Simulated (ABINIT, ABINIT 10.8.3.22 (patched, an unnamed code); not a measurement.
# BaLiF3 (Pm-3m): G0W0 with ABINIT, start to end

How does a plane-wave GW calculation on BaLiF3 (Pm-3m) run from the first input to the gap?

Main program and level: ABINIT 10.8.3.22 (patched build); LDA and many-body steps on it, plane waves.

Most raw output is cut from this account.

### Step 1. Starting point

The structure is cubic, space group Pm-3m (No. 221). The conventional cell has a = 3.989 Å, b = 3.989 Å, c = 3.989 Å, α = 90.00°, β = 90.00°, γ = 90.00°. Nearest to Ba lie 12 F at 2.82 Å. Nearest to Li lie 6 F at 1.99 Å. Nearest to F lie 2 Li at 1.99 Å and 4 Ba at 2.82 Å. Farther neighbours and most contacts between anions are not listed.

The cell and positions are those that the Materials Project relaxed with its own functionals (PBE, PBE+U or r2SCAN), kept fixed. Spin-orbit coupling is left out unless a step names it.

### Step 2. Ground state

This step: ABINIT 10.8.3.22 (patched build); DFT, LDA, plane waves, norm-conserving pseudopotentials.

The ground-state density comes first.

run.abi

```
acell 3*1.0 Angstrom
rprim 
  3.988581640000 0.000000000000 0.000000000000
  0.000000000000 3.988581640000 0.000000000000
  0.000000000000 0.000000000000 3.988581640000
ntypat 3
znucl 56 3 9
natom 5
typat 1 2 3 3 3
xred 
  0.000000000000 0.000000000000 0.000000000000
  0.500000000000 0.500000000000 0.500000000000
  0.000000000000 0.500000000000 0.500000000000
  0.500000000000 0.500000000000 0.000000000000
  0.500000000000 0.000000000000 0.500000000000
pp_dirpath "pseudos"
pseudos "Ba.upf, Li.upf, F.upf"
ecut 36
ngkpt 6 6 6
nshiftk 1
shiftk 0 0 0
kptopt 1
chksymbreak 0
nband 23
occopt 1
tolvrs 1e-10
nstep 60
prtwf 0
optforces 0
optstress 0
indata_prefix "in"
outdata_prefix "out"
tmpdata_prefix "tmp"
```

Command:

```
> abinit run.abi > log
```

It took 52 s on 1 MPI rank of Arm Neoverse V2, shared host; peak memory 0.1 GiB.

Numbers from this step:

```
total energy               : -2977.3814 eV
gap                        : 6.550 eV
k of the valence top       : 0, 0, 0
k of the conduction bottom : 0, 0, 0
least direct gap           : 6.550 eV
```

The gap is direct, at Γ.

### Step 3. Bands along the symmetry lines

Levels along a band path, at the cheap level, show where the edges lie and whether the meshes to come will hold them.

run.abi

```
acell 3*1.0 Angstrom
rprim 
  3.988581640000 0.000000000000 0.000000000000
  0.000000000000 3.988581640000 0.000000000000
  0.000000000000 0.000000000000 3.988581640000
ntypat 3
znucl 56 3 9
natom 5
typat 1 2 3 3 3
xred 
  0.000000000000 0.000000000000 0.000000000000
  0.500000000000 0.500000000000 0.500000000000
  0.000000000000 0.500000000000 0.500000000000
  0.500000000000 0.500000000000 0.000000000000
  0.500000000000 0.000000000000 0.500000000000
pp_dirpath "pseudos"
pseudos "Ba.upf, Li.upf, F.upf"
ecut 36
iscf -2
irdden 1
kptopt 0
nkpt 50
kpt 
  0.00000000 0.00000000 0.00000000
  0.00000000 0.06250000 0.00000000
  0.00000000 0.12500000 0.00000000
  0.00000000 0.18750000 0.00000000
  0.00000000 0.25000000 0.00000000
  0.00000000 0.31250000 0.00000000
  0.00000000 0.37500000 0.00000000
  0.00000000 0.43750000 0.00000000
  0.00000000 0.50000000 0.00000000
  0.06250000 0.50000000 0.00000000
  0.12500000 0.50000000 0.00000000
  0.18750000 0.50000000 0.00000000
  0.25000000 0.50000000 0.00000000
  0.31250000 0.50000000 0.00000000
  0.37500000 0.50000000 0.00000000
  0.43750000 0.50000000 0.00000000
  0.50000000 0.50000000 0.00000000
  0.43750000 0.43750000 0.00000000
  0.37500000 0.37500000 0.00000000
  0.31250000 0.31250000 0.00000000
  0.25000000 0.25000000 0.00000000
  0.18750000 0.18750000 0.00000000
  0.12500000 0.12500000 0.00000000
  0.06250000 0.06250000 0.00000000
  0.00000000 0.00000000 0.00000000
  0.06250000 0.06250000 0.06250000
  0.12500000 0.12500000 0.12500000
  0.18750000 0.18750000 0.18750000
  0.25000000 0.25000000 0.25000000
  0.31250000 0.31250000 0.31250000
  0.37500000 0.37500000 0.37500000
  0.43750000 0.43750000 0.43750000
  0.50000000 0.50000000 0.50000000
  0.43750000 0.50000000 0.43750000
  0.37500000 0.50000000 0.37500000
  0.31250000 0.50000000 0.31250000
  0.25000000 0.50000000 0.25000000
  0.18750000 0.50000000 0.18750000
  0.12500000 0.50000000 0.12500000
  0.06250000 0.50000000 0.06250000
  0.00000000 0.50000000 0.00000000
  0.50000000 0.50000000 0.50000000
  0.50000000 0.50000000 0.43750000
  0.50000000 0.50000000 0.37500000
  0.50000000 0.50000000 0.31250000
  0.50000000 0.50000000 0.25000000
  0.50000000 0.50000000 0.18750000
  0.50000000 0.50000000 0.12500000
  0.50000000 0.50000000 0.06250000
  0.50000000 0.50000000 0.00000000
istwfk *1
nband 24
nbdbuf 2
tolwfr 1e-08
nstep 40
prtwf 0
prtvol 0
indata_prefix "in"
outdata_prefix "out"
tmpdata_prefix "tmp"
```

Command:

```
> abinit run.abi > log
```

It took 57 s on 1 MPI rank; peak memory 0.14 GiB.

This step gave:

```
gap                        : 6.550 eV
k of the valence top       : 0, 0, 0
k of the conduction bottom : 0, 0, 0
least direct gap           : 6.550 eV
```

The gap is 6.550 eV, as in the run before at this level.

The electronic bands at the labelled points (eV, zero at the top of the highest filled band):

```
    point  band 14  band 15  band 16  band 17  band 18  band 19  band 20  band 21
        Γ    -0.84     0.00     0.00     0.00     6.55     6.55     7.90     9.87
  halfway    -0.91    -0.50    -0.18    -0.18     7.25     7.53     9.25    10.07
        X    -0.78    -0.78    -0.47    -0.47     8.01     8.51    10.31    10.76
  halfway    -0.91    -0.75    -0.39    -0.31     8.55     9.61     9.74    10.56
        M    -0.62    -0.62    -0.21    -0.19     8.82     9.13    10.79    10.79
  halfway    -0.82    -0.71    -0.40    -0.04     7.84     8.61     9.45    10.35
        Γ    -0.84     0.00     0.00     0.00     6.55     6.55     7.90     9.87
  halfway    -1.17    -0.50    -0.15    -0.15     8.73     8.73     9.32    10.12
        R    -0.20    -0.15    -0.15    -0.15     7.97     7.97     7.97    12.03
  halfway    -0.50    -0.44    -0.39    -0.33     9.26     9.33     9.34     9.44
        X    -0.78    -0.78    -0.47    -0.47     8.01     8.51    10.31    10.76
jump to R    -0.20    -0.15    -0.15    -0.15     7.97     7.97     7.97    12.03
  halfway    -0.45    -0.45    -0.21    -0.17     8.40     9.05     9.05    10.13
        M    -0.62    -0.62    -0.21    -0.19     8.82     9.13    10.79    10.79
```

### Step 4. Empty states on the mesh, 2×2×2 mesh, 52 bands

The sums over transitions need many empty states on a uniform mesh; this step solves for them.

run.abi

```
acell 3*1.0 Angstrom
rprim 
  3.988581640000 0.000000000000 0.000000000000
  0.000000000000 3.988581640000 0.000000000000
  0.000000000000 0.000000000000 3.988581640000
ntypat 3
znucl 56 3 9
natom 5
typat 1 2 3 3 3
xred 
  0.000000000000 0.000000000000 0.000000000000
  0.500000000000 0.500000000000 0.500000000000
  0.000000000000 0.500000000000 0.500000000000
  0.500000000000 0.500000000000 0.000000000000
  0.500000000000 0.000000000000 0.500000000000
pp_dirpath "pseudos"
pseudos "Ba.upf, Li.upf, F.upf"
ecut 36
ngkpt 2 2 2
nshiftk 1
shiftk 0 0 0
kptopt 1
chksymbreak 0
iscf -2
irdden 1
istwfk *1
nband 52
nbdbuf 4
tolwfr 1e-09
nstep 60
prtvol 0
indata_prefix "in"
outdata_prefix "out"
tmpdata_prefix "tmp"
```

Command:

```
> abinit run.abi > log
```

Elapsed: 16 s, on 1 MPI rank; peak memory 0.07 GiB.

Numbers from this step:

```
gap                                                           : 6.550 eV
k of the valence top                                          : 0, 0, 0
k of the conduction bottom                                    : 0, 0, 0
least direct gap                                              : 6.550 eV
k points computed                                             : 4
lowest point of the top converged band, above the valence top : 32.36 eV
```

On this mesh the gap is 6.550 eV.

### Step 5. Screening, 2×2×2 mesh, 48 bands, screening to 98 eV

The RPA dielectric matrix is built and inverted for each q.

This step: RPA screening on LDA, plane waves, norm-conserving pseudopotentials.

run.abi: that of step 4 with these lines changed.

```diff
@@ -23,10 +23,11 @@
 chksymbreak 0
-iscf -2
-irdden 1
 istwfk *1
-nband 52
-nbdbuf 4
-tolwfr 1e-09
-nstep 60
-prtvol 0
+occopt 1
+irdwfk 1
+optdriver 3
+nband 48
+ecuteps 3.6
+inclvkb 2
+awtr 1
+symchi 1
 indata_prefix "in"
```

Command:

```
> abinit run.abi > log
```

It took 8.2 s on 1 MPI rank; peak memory 0.19 GiB.

This step gave:

* ε∞ with local fields, on this mesh, along the program's q direction: 2.669
* the same without local fields: 2.859
* plasma frequency: 27.18 eV
* plane waves in the screening matrix: 147

Local fields lower ε∞ by 7 %. On a Γ-centred mesh this coarse the value itself is usually too large, while a short band sum pulls it down.

### Step 6. Self-energy, 2×2×2 mesh, 48 bands, screening to 98 eV

The self-energy is evaluated for the states that the input lists, and the levels follow from it, in one-shot runs by the linearised quasiparticle equation.

This step: G0W0 on LDA, plane waves, norm-conserving pseudopotentials.

run.abi: that of step 5 with these lines changed.

```diff
@@ -26,8 +26,15 @@
 irdwfk 1
-optdriver 3
+optdriver 4
 nband 48
+gwcalctyp 0
+ecutsigx 36
+symsigma 1
+nkptgw 1
+kptgw 
+  0.0000000000 0.0000000000 0.0000000000
+bdgw 
+  15 19
 ecuteps 3.6
-inclvkb 2
-awtr 1
-symchi 1
+irdscr 1
+ppmodel 1
 indata_prefix "in"
```

Command:

```
> abinit run.abi > log
```

It took 3.4 s on 1 MPI rank; peak memory 0.22 GiB.

This step gave:

```
G0W0 gap on the points computed              : 10.15 eV
starting gap on the mesh                     : 6.550 eV
k of the valence top                         : 0, 0, 0
k of the conduction bottom                   : 0, 0, 0
Z at the valence top                         : 0.803
Z at the conduction bottom                   : 0.88
least direct G0W0 gap on the computed points : 10.15 eV
```

The gap on the mesh goes from 6.55 eV to 10.15 eV, a correction of +3.60 eV.

Limits: finite bands, cutoff and mesh; no spin-orbit coupling; coarse k mesh. v1 is the top filled band, c1 the lowest empty one. The levels before and after the correction (eV, zero at the valence-band top of each column):

```
           conduction bottom  valence top
Kohn-Sham               6.55         0.00
     G0W0              10.15         0.00
```

```
             level  energy (eV)
Kohn-Sham  Γ v3-v1        0.000
Kohn-Sham  Γ c1-c2        6.550
     G0W0  Γ v3-v1        0.000
     G0W0  Γ c1-c2       10.152
```

### Step 7. Where the time went

Times are wall times on 1 MPI rank of Arm Neoverse V2, shared host, good to a factor of about two.

```
                          step   time  share  memory (GiB)
                  ground state   52 s   38 %           0.1
bands along the symmetry lines   57 s   42 %          0.14
      empty states on the mesh   16 s   12 %          0.07
                     screening  8.2 s    6 %          0.19
                   self-energy  3.4 s    2 %          0.22
```

### Step 8. Outcome

| Property | Result |
| --- | --- |
| LDA gap | 6.55 eV, direct |
| G0W0 gap on the mesh | 10.15 eV |
| GW settings | 2×2×2 mesh, 48 bands, screening to 98 eV, Godby-Needs plasmon pole |
| known limits | not at the basis limit; no spin-orbit coupling; coarse k mesh |

G0W0 moves the gap on the mesh from 6.55 eV to 10.15 eV (+3.60 eV), with Z of 0.80 and 0.88 at the edges. Local fields lower the RPA ε∞ on this mesh from 2.86 to 2.67; a Γ-centred mesh this coarse tends to raise both, most where the direct gap is narrow, while a short band sum lowers them. Only 1 of the mesh's irreducible points was corrected, so a valley elsewhere could overtake. Bands and cutoff are finite, so the gap is not at the basis limit. The miss can reach some tenths of an eV and take either sign; the mesh is an error of its own. In the G0W0 run levels were corrected at 1 k point alone, so a gap called «on the mesh» is the least over those, and an edge elsewhere would be missed. The 2×2×2 mesh is coarse for this cell, which bears on the long-range parts of exchange and screening. This is the ideal cubic cell; many perovskites, halides above all, are cubic only on average, and local tilts or off-centring can widen the gap. The many-body steps are scalar-relativistic: spin-orbit coupling is not in them.

[Paths, hosts, dates, memory and timing lines, banners, echoed tables and standing remarks are left out of the program output.]

[Logs are printed without paths, hosts, clocks, repeated set-up lines and the standing remarks that a program may print on its own settings, such as how far it seeks lower states.]

[Runs of the session that timed out or met a known fault of the program may be left out.]

[Hosts, paths, dates, database ids (printed as entryN), source tags and the programs' standing remarks are cut or masked in the printed files.]

[G0W0 gaps are taken among the corrected bands and points alone; a level outside them can change the order at an edge.]

[Where the unnamed code stands beside ABINIT at settings called matched, ABINIT's density can come from a denser mesh and the files from another edition; pairs whose starting gaps differed by over 0.03 eV were left out, so agreement reads better than it is.]
